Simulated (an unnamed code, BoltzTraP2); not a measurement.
# CuI: band edges, effective masses and transport

How do electrons and holes move in CuI? Find the band edges, their curvature and the transport coefficients against doping.

Method: DFT LDA, scalar-relativistic, plane waves, PAW, in the unnamed code.

### Step 1. Set-up

Symmetry: P4/nmm, No. 129, tetragonal system. The conventional cell has a = 4.090 Å, b = 4.090 Å, c = 6.551 Å, α = 90.00°, β = 90.00°, γ = 90.00°. Cu has 4 I at 2.65 Å and 4 Cu at 2.89 Å nearest. Nearest to I lie 4 Cu at 2.65 Å. Farther neighbours and most contacts between anions are not listed.

Coordinates:

```cif
data_structure
_symmetry_space_group_name_H-M 'P4/nmm:1'
_symmetry_Int_Tables_number 129
_cell_length_a 4.0902
_cell_length_b 4.0902
_cell_length_c 6.5515
_cell_angle_alpha 90.000
_cell_angle_beta 90.000
_cell_angle_gamma 90.000
_cell_volume 109.60
loop_
_atom_site_label
_atom_site_type_symbol
_atom_site_symmetry_multiplicity
_atom_site_Wyckoff_symbol
_atom_site_fract_x
_atom_site_fract_y
_atom_site_fract_z
_atom_site_occupancy
Cu1 Cu 2 a 0.50000 0.50000 0.00000 1
I1 I 2 c 0.50000 0.00000 0.25697 1
```

### Step 2. A first look on a coarse mesh

A coarse mesh with broad smearing shows cheaply whether there is a gap and how far the cell is from rest. The later settings follow from it.

Input file input.yaml:

```yaml
crystal:
  lattice:
    - [4.090196, 0.0, 0.0]
    - [0.0, 4.090196, 0.0]
    - [0.0, 0.0, 6.551458]
  atoms:
    - { symbol: Cu, position: [0.5, 0.5, 0.0] }
    - { symbol: Cu, position: [0.0, 0.0, 0.0] }
    - { symbol: I, position: [0.5, 0.0, 0.256966] }
    - { symbol: I, position: [0.0, 0.5, 0.743034] }
kpoints:
  mp_grid: { grid: [4, 4, 4] }
hamiltonian:
  xc: lda
scf:
  occupations: { method: gaussian, width: 0.1 }
output:
  forces: true
  stress: true
  eigenvalues: true
```

On the command line:

```
dft run input.yaml --threads 2 --pin off --max-ram 5120MiB --backend cpu --events-out ev --progress --plain --runs-dir out
```

Numbers of over 12 decimals in the logs are rounded to 6 here.

What it wrote:

```text
Engine: dft, aarch64-unknown-linux-gnu
Pseudopotentials: kind: paw
Pseudopotential: Cu, paw, valence charge 19, recommended cutoff 420 eV (normal), Cu.paw
Pseudopotential: I, paw, valence charge 17, recommended cutoff 420 eV (normal), I.paw
Functional definition: SPW92
  exchange = slater_x
  correlation = pw_c
Crystal: 4 atoms, lattice volume = 109.604 Å³
Basis set: ecut = 420 eV, 2133 PW (Γ)
Bands: 44, of which v1, the nominal top of the filled ones, is band 36 counted from 1 (35 counted from 0)
Symmetry: 16 space group operations
Space group: P4/nmm (ITA 129), of the structure as read, at distance tolerance 4.8e-5 Å
k-points: 18 of 64
Non-local potential: Cu, projectors of the file, l = 0: 3, l = 1: 2, l = 2: 3, l = 3: 1
Non-local potential: I, projectors of the file, l = 0: 2, l = 1: 2, l = 2: 2, l = 3: 2
PAW form: soft (Blöchl's): semilocal exchange-correlation on the pseudo side does not see the compensation charge
PAW frozen core: Cu, regenerated for the run's functional, and the local potential with it (the file was generated under x = pbe(κ = 0.804, μ = 0.219515), c = pbe(β = 0.066725))
PAW frozen core: I, regenerated for the run's functional, and the local potential with it (the file was generated under x = pbe(κ = 0.804, μ = 0.219515), c = pbe(β = 0.066725))
PAW one-centre angular grid: Cu, 590 points (default); XC on 64 Gauss nodes
PAW one-centre angular grid: I, 590 points (default); XC on 64 Gauss nodes
Initial density: superposition of atomic densities (neutral atoms: chi_scale 0, normalization atom), corrected by the library's trained network
Initial wavefunctions: pseudopotential atomic-orbital guess
Functional: x = slater, c = lda
SCF iter   1: F=—  HF=-27823.427794 eV  |F-HF|=—  |Δ(HF+E_count)|=         —  Δρ=1.17e-2  dr2=6.91e-2  ethr=1.77e-3  ⟨swp⟩=7.9  Hψ=3410  notcnv=0  defer=1
preconditioner: auto → Resta (q_TF=auto, 2.544 Å⁻¹)  ε∞=6.6  [insulator: Δε(μ)=1.323 eV  Ē_g=8.994 eV  σ=0.100 eV  W_gap=1.00  n_scr=36 (ndim 8)  ℏωp=21.3 eV  f_vac=0.208  D(μ)=0.00/eV (n_scr^D=0)  ε∞_Penn≈6.6]
SCF iter   2: F=—  HF=-27823.424955 eV  |F-HF|=—  |Δ(HF+E_count)|=   2.84e-3  Δρ=7.20e-3  dr2=3.95e-2  ethr=9.59e-5  ⟨swp⟩=2.0  Hψ=1670  notcnv=0  defer=53
SCF iter   3: F=—  HF=-27823.412175 eV  |F-HF|=—  |Δ(HF+E_count)|=   1.28e-2  Δρ=2.61e-3  dr2=3.07e-3  ethr=5.48e-5  ⟨swp⟩=2.1  Hψ=1375  notcnv=0  defer=38
automatic band count: iteration 3 solves 43 bands in place of 44: the levels show a gap, and the empty bands left out lie too high to hold charge; the band table lists the bands solved (type scf.n_extra_bands for more)
SCF iter   4: F=—  HF=-27823.411780 eV  |F-HF|=—  |Δ(HF+E_count)|=   3.95e-4  Δρ=3.78e-4  dr2=1.23e-4  ethr=4.26e-6  ⟨swp⟩=2.1  Hψ=1009  notcnv=0  defer=38
SCF iter   5: F=—  HF=-27823.411772 eV  |F-HF|=—  |Δ(HF+E_count)|=   7.91e-6  Δρ=1.30e-4  dr2=2.47e-5  ethr=1.71e-7  ⟨swp⟩=2.1  Hψ=1095  notcnv=0  defer=38
SCF iter   6: F=—  HF=-27823.411783 eV  |F-HF|=—  |Δ(HF+E_count)|=   1.05e-5  Δρ=6.29e-5  dr2=3.94e-6  ethr=3.42e-8  ⟨swp⟩=2.2  Hψ=978  notcnv=0  defer=38
SCF iter   7: F=—  HF=-27823.411783 eV  |F-HF|=—  |Δ(HF+E_count)|=   7.26e-7  Δρ=2.99e-5  dr2=7.92e-7  ethr=5.48e-9  ⟨swp⟩=2.9  Hψ=1355  notcnv=0  defer=38
SCF iter   8: F=-27823.411783 eV  HF=-27823.411783 eV  |F-HF|=4.09e-8  |Δ(HF+E_count)|=   2.59e-8  Δρ=5.18e-6  dr2=4.78e-8  ethr=1.39e-10  ⟨swp⟩=8.2  Hψ=3860  notcnv=0
SCF 1 converged in 8 iterations: F = -27823.411783 eV  dr2 = 4.78e-8
  greatest PAW one-centre occupation: 1.000 electrons in one spin orbital (limit 2), on the Cu atom at site 1 (counted from 0), in its partial waves of l = 0
SCF converged after 8 iterations
Free energy (F): -27823.411783 eV
Harris-Foulkes:  -27823.411783 eV  (|F-HF|=4.09e-8)
Internal energy: -27823.411783 eV  (E = F + TS)
E sigma→0 (E₀):  -27823.411783 eV
Fermi energy:    8.562445 eV
--- Per-component energies (eV) ---
  E_band       = -1743.599380
  E_kinetic    = 982.200783
  E_local      = -17288.601179  (includes V_loc(G=0)·N_el)
  E_nonlocal   = 642.585146
  E_hartree    = 8094.462908
  E_xc         = -429.117515
  E_vxc        = -483.665661  (∫ρ·V_xc dr)
  E_paw        = -12529.033645  (= ΣΔE_a)
  E_vpaw       = -1785.068404  (= ΣTr[D̂ρ^β])
  E_aug_tail   = 0.000548  (compensation charges beyond the density's cutoff)
  E_ewald      = -7298.370580
  E_core_change = 2.461750  (= ΣΔE_core)
  E_smearing   = -0.000000  (= −TS)
  E_closure    = 0.000000  (closes the sum)
  Σ components = -27823.411783   (vs F -27823.411783, Δ=0.00e0)
--- Forces (eV/Å), atoms counted from 1 ---
  atom   1  Cu     0.00000000     0.00000000     0.00000000
  atom   2  Cu     0.00000000     0.00000000    -0.00000000
  atom   3  I      0.00000000     0.00000000    -0.47692964
  atom   4  I     -0.00000000     0.00000000     0.47692964
  max |Σ_I F_I| component: 0.00e0 eV/Å
--- Stress (GPa, compression-positive) ---
       -3.436592       0.000000       0.000000
        0.000000      -3.436592       0.000000
        0.000000       0.000000      -3.386279
  P = ⅓ Tr σ = -3.4198 GPa (-34.198 kbar)
--- Band table (eV; the first three rows and the last of 18) ---
  k-point 0: bands = [... 32 lower, 6.6525, 7.0592, 7.8576, 7.8576, 9.2624, 10.8157, 11.1300, 12.8120, ... 3 higher]
  k-point 1: bands = [... 32 lower, 6.6525, 6.7153, 7.7157, 7.7157, 10.0284, 10.8939, 11.2440, 12.5540, ... 3 higher]
  k-point 2: bands = [... 32 lower, 6.5339, 6.6525, 7.5696, 7.5696, 10.9935, 10.9964, 11.2246, 12.2385, ... 3 higher]
  k-point 17: bands = [... 32 lower, 6.1345, 6.1345, 6.8160, 6.8160, 11.8640, 11.8640, 11.8665, 11.8665, ... 3 higher]
```

Wall time 3.1 s (2 threads of Arm Neoverse V2, shared host); peak memory 0.39 GiB.

A gap read on the k-mesh alone can miss the band edges.

Numbers from this step:

```yaml
free_energy: -27823.4118 eV
pressure: -3.420 GPa
energy_per_atom: -6955.8529 eV
volume_per_atom: 27.40 Å³
vbm_k: 0, 0, 0
cbm_k: 0, 0, 0
gap_on_the_ground_state_mesh: 1.405 eV
direct_gap_on_the_ground_state_mesh: 1.405 eV
```

Force by atom:

```
atom  x (eV/Å)  y (eV/Å)  z (eV/Å)   size
 Cu1     0.000     0.000     0.000  0.000
 Cu2     0.000     0.000     0.000  0.000
  I3     0.000     0.000    -0.477  0.477
  I4     0.000     0.000     0.477  0.477
```

The cell starts stretched (-3.4 GPa), and the mesh shows a gap of 1.40 eV.

### Step 3. Relaxation, k-mesh 8×8×4

Band edges move by tens of meV for each per cent of volume, so cell and ions are relaxed before anything is read from the bands.

input.yaml, the sections that differ from step 2:

```yaml
kpoints:
  mp_grid: { grid: [8, 8, 4] }
scf:
  occupations: { method: gaussian, width: 0.02 }
relax:
  adjacent_minimum: "off"
  f_tol: 0.005
  max_steps: 80
  cell: { stress_tol: 0.05 }
# crystal, hamiltonian, output: as in step 2
```

What it wrote:

```text
[...]
Crystal: 4 atoms, lattice volume = 109.604 Å³
Basis set: ecut = 420 eV, 2133 PW (Γ)
Bands: 44, of which v1, the nominal top of the filled ones, is band 36 counted from 1 (35 counted from 0)
Symmetry: 16 space group operations
[...]
k-points: 45 of 256
[...]
SCF iter   1: F=—  HF=-27823.462540 eV  |F-HF|=—  |Δ(HF+E_count)|=         —  Δρ=1.18e-2  dr2=7.00e-2  ethr=1.77e-3  ⟨swp⟩=8.4  Hψ=8839  notcnv=0  defer=2
[...]
SCF iter   8: F=-27823.446357 eV  HF=-27823.446357 eV  |F-HF|=3.56e-8  |Δ(HF+E_count)|=   4.86e-8  Δρ=4.92e-6  dr2=4.79e-8  ethr=1.39e-10  ⟨swp⟩=8.9  Hψ=10016  notcnv=0
SCF 1 converged in 8 iterations: F = -27823.446357 eV  dr2 = 4.79e-8
[...]
relax step   1: F+E_penalty+E_count = -27823.44635653 eV  Δ(F+E_penalty+E_count) = +0.000e0 eV  max|allowed force component| = 4.899e-1 eV/Å  Δτ_max = 0.0000 Å  P = -3.572 GPa  Ω = 109.604 Å³  (8 SCF iters, dr2 threshold 1.00e-7 eV, accepted)
Crystal: 4 atoms, lattice volume = 99.292 Å³
Basis set: ecut = 420 eV, 1941 PW (Γ)
[...]
iter 1 solved again at ethr=1.64e-4 eV; its pass at ethr=3.10e-3 eV (dr2=1.18e-1 eV) is discarded
[...]
SCF iter   8: F=-27823.553254 eV  HF=-27823.553254 eV  |F-HF|=1.00e-7  |Δ(HF+E_count)|=   7.77e-8  Δρ=8.93e-6  dr2=5.41e-8  ethr=5.56e-10  ⟨swp⟩=3.2  Hψ=7382  notcnv=0
SCF 2 converged in 8 iterations: F = -27823.553254 eV  dr2 = 5.41e-8
relax step   2: F+E_penalty+E_count = -27823.55325366 eV  Δ(F+E_penalty+E_count) = -1.069e-1 eV  max|allowed force component| = 2.470e-1 eV/Å  Δτ_max = 0.0231 Å  P = +0.580 GPa  Ω = 99.292 Å³  energy of the carried Pulay correction = +3.297e-3 eV  (8 SCF iters, dr2 threshold 4.00e-7 eV, accepted)
Crystal: 4 atoms, lattice volume = 96.552 Å³
Basis set: ecut = 420 eV, 1877 PW (Γ)
[...]
SCF iter   7: F=-27823.564393 eV  HF=-27823.564394 eV  |F-HF|=5.51e-7  |Δ(HF+E_count)|=   3.20e-7  Δρ=2.22e-5  dr2=3.73e-7  ethr=5.56e-10  ⟨swp⟩=4.7  Hψ=9042  notcnv=0
SCF 3 converged in 7 iterations: F = -27823.564393 eV  dr2 = 3.73e-7
relax step   3: F+E_penalty+E_count = -27823.56439317 eV  Δ(F+E_penalty+E_count) = -1.114e-2 eV  max|allowed force component| = 1.666e-2 eV/Å  Δτ_max = 0.0685 Å  P = +0.128 GPa  Ω = 96.552 Å³  energy of the carried Pulay correction = +4.229e-3 eV  (7 SCF iters, dr2 threshold 4.00e-7 eV, accepted)
[...]
relax step   4: F+E_penalty+E_count = -27823.56495915 eV  Δ(F+E_penalty+E_count) = -5.660e-4 eV  max|allowed force component| = 1.601e-2 eV/Å  Δτ_max = 0.0062 Å  P = -0.073 GPa  Ω = 97.196 Å³  energy of the carried Pulay correction = +4.007e-3 eV  (6 SCF iters, dr2 threshold 1.62e-7 eV, accepted)
[...]
relax step   5: F+E_penalty+E_count = -27823.56548064 eV  Δ(F+E_penalty+E_count) = -5.215e-4 eV  max|allowed force component| = 2.892e-3 eV/Å  Δτ_max = 0.0053 Å  P = +0.018 GPa  Ω = 96.834 Å³  energy of the carried Pulay correction = +4.132e-3 eV  (6 SCF iters, dr2 threshold 1.07e-7 eV, accepted)
[...]
SCF iter   7: F=-27823.561406 eV  HF=-27823.561406 eV  |F-HF|=0.00e0  |Δ(HF+E_count)|=  2.84e-10  Δρ=1.38e-7  dr2=1.93e-11  ethr=1.00e-12  ⟨swp⟩=5.9  Hψ=7600  notcnv=0
SCF 6 converged in 7 iterations: F = -27823.561406 eV  dr2 = 1.93e-11
relax step   6: F+E_penalty+E_count = -27823.56140585 eV  Δ(F+E_penalty+E_count) = +4.075e-3 eV  max|allowed force component| = 3.147e-3 eV/Å  Δτ_max = 0.0000 Å  P = +0.011 GPa  Ω = 96.834 Å³  stress off target by 1.73e-2 GPa  SCF on the basis re-selected at this cell (its energy is not comparable with the rows above)  (7 SCF iters)
basis re-selected at this cell: Δ(F+E_penalty+E_count) = +4.075e-3 eV, ΔP = -0.007 GPa vs the last step (what re-selecting the basis moved, of the pressure what is left beyond the Pulay correction that the steps carried, after the strain that the cell walked since its last selection, with what the two solves' SCF thresholds leave and, on support functions, any second-order correction that the steps lacked; it is no measure of the basis error at this ecutwfc). The dense FFT grid was sized anew with the basis: this SCF ran on 27×27×45 points, the steps before it on 30×30×45, so part of this shift can come from that change (see relax.cell in the input reference). [rest of the remark cut]
SCF converged after 7 iterations
Free energy (F): -27823.561406 eV
[...]
Internal energy: -27823.561406 eV  (E = F + TS)
E sigma→0 (E₀):  -27823.561406 eV
Fermi energy:    10.519614 eV
[...]
--- Forces (eV/Å), atoms counted from 1 ---
  atom   1  Cu     0.00000000     0.00000000    -0.00000000
  atom   2  Cu     0.00000000     0.00000000     0.00000000
  atom   3  I      0.00000000     0.00000000     0.00314691
  atom   4  I      0.00000000     0.00000000    -0.00314691
  max |Σ_I F_I| component: 0.00e0 eV/Å
--- Stress (GPa, compression-positive) ---
        0.017279       0.000000       0.000000
        0.000000       0.017279       0.000000
        0.000000       0.000000      -0.001816
  P = ⅓ Tr σ = 0.0109 GPa (0.109 kbar)
--- Band table (eV; the first three rows and the last of 45) ---
  k-point 0: bands = [... 32 lower, 8.2881, 8.7014, 9.7787, 9.7787, 11.2603, 12.7706, 13.0258, 14.5182, ... 4 higher]
  k-point 1: bands = [... 32 lower, 8.2693, 8.2881, 9.5209, 9.5209, 12.1355, 12.8924, 13.2120, 14.2820, ... 4 higher]
  k-point 2: bands = [... 32 lower, 8.1820, 8.2881, 9.2485, 9.2485, 13.1076, 13.2580, 13.3239, 13.7883, ... 4 higher]
  k-point 44: bands = [... 32 lower, 7.6899, 7.6899, 8.5096, 8.5096, 13.8580, 13.8580, 14.0504, 14.0504, ... 4 higher]
--- Relaxed structure (5 steps of the walk, 5 accepted, 1 SCFs on fresh bases) ---
  F+E_penalty+E_count = -27823.56140585 eV   max|allowed force component| = 3.147e-3 eV/Å   (the final SCF, on the basis selected at the relaxed cell)
  cell:  # Å, volume = 96.8335 Å³
    - [3.955795, 0, 0.0]
    - [0, 3.955795, 0.0]
    - [0.0, 0.0, 6.188112]
  atoms:
    - { symbol: Cu, position: [0.5, 0.5, 6.619608474849442e-19] }
    - { symbol: Cu, position: [0, 0, 6.619608474849442e-19] }
    - { symbol: I, position: [0.5, 0, 0.270811] }
    - { symbol: I, position: [0, 0.5, 0.729189] }
```

Wall time 44 s (2 threads); peak memory 0.48 GiB.

Relaxation path:

| step | energy less that of the first step (eV) | largest force component (eV/Å) | pressure (GPa) | volume (Å³) |
| --- | --- | --- | --- | --- |
| 1 | 0.0000 | 0.4899 | -3.57 | 109.60 |
| 2 | -0.1069 | 0.2470 | 0.58 | 99.29 |
| 3 | -0.1180 | 0.0167 | 0.13 | 96.55 |
| 4 | -0.1186 | 0.0160 | -0.07 | 97.20 |
| 5 | -0.1191 | 0.0029 | 0.02 | 96.83 |
| 6* | -0.1150 | 0.0031 | 0.01 | 96.83 |

Relaxation steps marked * repeat the geometry before them on a plane-wave basis chosen anew for their cell, so energy and pressure can jump there.

Forces are held to the 16 operations that the run works with; a distortion that breaks them can't arise in this run.

```
conventional cell, symmetrised  before  after   change
                         a (Å)   4.090  3.956   -3.3 %
                         b (Å)   4.090  3.956   -3.3 %
                         c (Å)   6.551  6.188   -5.5 %
              volume (Å³/atom)   27.40  24.21  -11.7 %
```

The atoms that moved most (Å, as changes of fractional coordinates times the final cell):

```
atom     dx     dy      dz  length
  I3  0.000  0.000   0.086   0.086
  I4  0.000  0.000  -0.086   0.086
```

The relaxed structure:

```xyz
4
Lattice="3.9558 0.0000 0.0000 0.0000 3.9558 0.0000 0.0000 0.0000 6.1881" Properties=species:S:1:pos:R:3 pbc="T T T"
Cu    1.9779    1.9779    0.0000
Cu    0.0000    0.0000    0.0000
I     1.9779    0.0000    1.6758
I     0.0000    1.9779    4.5123
```

This step gave:

```yaml
free_energy: -27823.5614 eV
pressure: 0.01091 GPa
energy_per_atom: -6955.8904 eV
volume_per_atom: 24.21 Å³
gap_on_the_ground_state_mesh: 1.482 eV
direct_gap_on_the_ground_state_mesh: 1.482 eV
```

The relaxation ends with a largest force component of 0.0031 eV/Å and a pressure of 0.01 GPa.

### Step 4. Relaxation, k-mesh 8×8×6

This relaxation starts from the cell in which the run before ended, with a plane-wave basis chosen for that cell.

input.yaml, the sections that differ from step 3:

```yaml
crystal:
  lattice:
    - [3.9557948061, 0.0, 0.0]
    - [0.0, 3.9557948061, 0.0]
    - [0.0, 0.0, 6.1881115609]
  atoms:
    - { symbol: Cu, position: [0.5, 0.5, 0.0] }
    - { symbol: Cu, position: [0.0, 0.0, 0.0] }
    - { symbol: I, position: [0.5, 0.0, 0.2708112939] }
    - { symbol: I, position: [0.0, 0.5, 0.7291887061] }
kpoints:
  mp_grid: { grid: [8, 8, 6] }
# hamiltonian, scf, output, relax: as in step 3
```

What it wrote:

```text
[...]
Crystal: 4 atoms, lattice volume = 96.834 Å³
Basis set: ecut = 420 eV, 1909 PW (Γ)
Bands: 44, of which v1, the nominal top of the filled ones, is band 36 counted from 1 (35 counted from 0)
Symmetry: 16 space group operations
[...]
k-points: 60 of 384
[...]
--- Relaxed structure (1 steps of the walk, 1 accepted, 1 SCFs on fresh bases) ---
[...]
cell:  # Å, volume = 96.8335 Å³
    - [3.9557948061, 0.0, 0.0]
    - [0.0, 3.9557948061, 0.0]
    - [0.0, 0.0, 6.1881115609]
  atoms:
    - { symbol: Cu, position: [0.5, 0.5, 0.0] }
    - { symbol: Cu, position: [0.0, 0.0, 0.0] }
    - { symbol: I, position: [0.5, 0.0, 0.2708112939] }
    - { symbol: I, position: [0.0, 0.5, 0.7291887061] }
[key lines of the parts left out:]
SCF converged after 6 iterations
Free energy (F): -27823.561431 eV
Fermi energy:    10.519609 eV
P = ⅓ Tr σ = 0.0106 GPa (0.106 kbar)
```

Run time: 19 s. Hardware: 2 threads; peak memory 0.49 GiB.

Little changed from the start: no atom moved by 0.005 Å and no cell edge by 0.1 %.

Numbers from this step:

```yaml
pressure: 0.01057 GPa
```

### Step 5. Tighter thresholds

The runs that follow take small differences, which need a base closer to rest than an ordinary relaxation gives.

Edit input.yaml of step 4 so:

```diff
@@ -15,3 +15,3 @@
 scf:
-  occupations: { method: gaussian, width: 0.02 }
+  occupations: { method: fixed }
 output:
@@ -22,4 +22,4 @@
   adjacent_minimum: "off"
-  f_tol: 0.005
-  max_steps: 80
-  cell: { stress_tol: 0.05 }
+  f_tol: 0.001
+  max_steps: 60
+  cell: { stress_tol: 0.01 }
```

What it wrote:

```text
[...]
Crystal: 4 atoms, lattice volume = 96.834 Å³
Basis set: ecut = 420 eV, 1909 PW (Γ)
Bands: 44, of which v1, the nominal top of the filled ones, is band 36 counted from 1 (35 counted from 0)
Symmetry: 16 space group operations
[...]
k-points: 60 of 384
[...]
--- Relaxed structure (4 steps of the walk, 4 accepted, 1 SCFs on fresh bases) ---
[...]
cell:  # Å, volume = 96.7885 Å³
    - [3.957096, 0, 0.0]
    - [0, 3.957096, 0.0]
    - [0.0, 0.0, 6.181168]
  atoms:
    - { symbol: Cu, position: [0.5, 0.5, 0] }
    - { symbol: Cu, position: [0, 0, 0] }
    - { symbol: I, position: [0.5, 0, 0.271031] }
    - { symbol: I, position: [0, 0.5, 0.728969] }
[key lines of the parts left out:]
SCF converged after 7 iterations
Free energy (F): -27823.561434 eV
Fermi energy:    9.786402 eV
P = ⅓ Tr σ = -0.0008 GPa (-0.008 kbar)
```

Wall time 42 s (2 threads); peak memory 0.49 GiB; 83 s of CPU time.

Step by step:

```
step  energy less that of the first step (eV)  largest force component (eV/Å)  pressure (GPa)  volume (Å³)
   1                                   0.0000                          0.0031            0.01        96.83
   2                                   0.0000                          0.0019            0.00        96.80
   3                                   0.0000                          0.0015           -0.01        96.80
   4                                   0.0000                          0.0002            0.00        96.79
  5*                                   0.0000                          0.0002            0.00        96.79
```

Relaxation steps marked * repeat the geometry before them on a plane-wave basis chosen anew for their cell, so energy and pressure can jump there.

The run keeps the 16 symmetry operations that it works with, so distortions that break them were not tested.

| conventional cell, symmetrised | before | after | change |
| --- | --- | --- | --- |
| a (Å) | 3.956 | 3.957 | +0.0 % |
| b (Å) | 3.956 | 3.957 | +0.0 % |
| c (Å) | 6.188 | 6.181 | -0.1 % |
| volume (Å³/atom) | 24.21 | 24.20 | -0.0 % |

The relaxed structure:

```cif
data_structure
_symmetry_space_group_name_H-M 'P 1'
_symmetry_Int_Tables_number 1
_cell_length_a 3.9571
_cell_length_b 3.9571
_cell_length_c 6.1812
_cell_angle_alpha 90.000
_cell_angle_beta 90.000
_cell_angle_gamma 90.000
_cell_volume 96.79
loop_
_atom_site_label
_atom_site_type_symbol
_atom_site_fract_x
_atom_site_fract_y
_atom_site_fract_z
_atom_site_occupancy
Cu1 Cu 0.50000 0.50000 0.00000 1
Cu2 Cu 0.00000 0.00000 0.00000 1
I3 I 0.50000 0.00000 0.27103 1
I4 I 0.00000 0.50000 0.72897 1
```

This step gave:

* pressure: -7.90e-4 GPa
* volume per atom: 24.20 Å³
* gap on the ground-state mesh: 1.481 eV
* direct gap on the ground-state mesh: 1.481 eV

The cell shrank by 0.0 % in volume.

[end of part 1 of 3]

[Launcher and loader lines and one remark on files are left out of these logs.]

[Logs are printed without paths, hosts, clocks, repeated set-up lines and the standing remarks that a program may print on its own settings, such as how far it seeks lower states.]

[Hosts, paths, dates, database ids (printed as entryN), source tags and the programs' standing remarks are cut or masked in the printed files.]
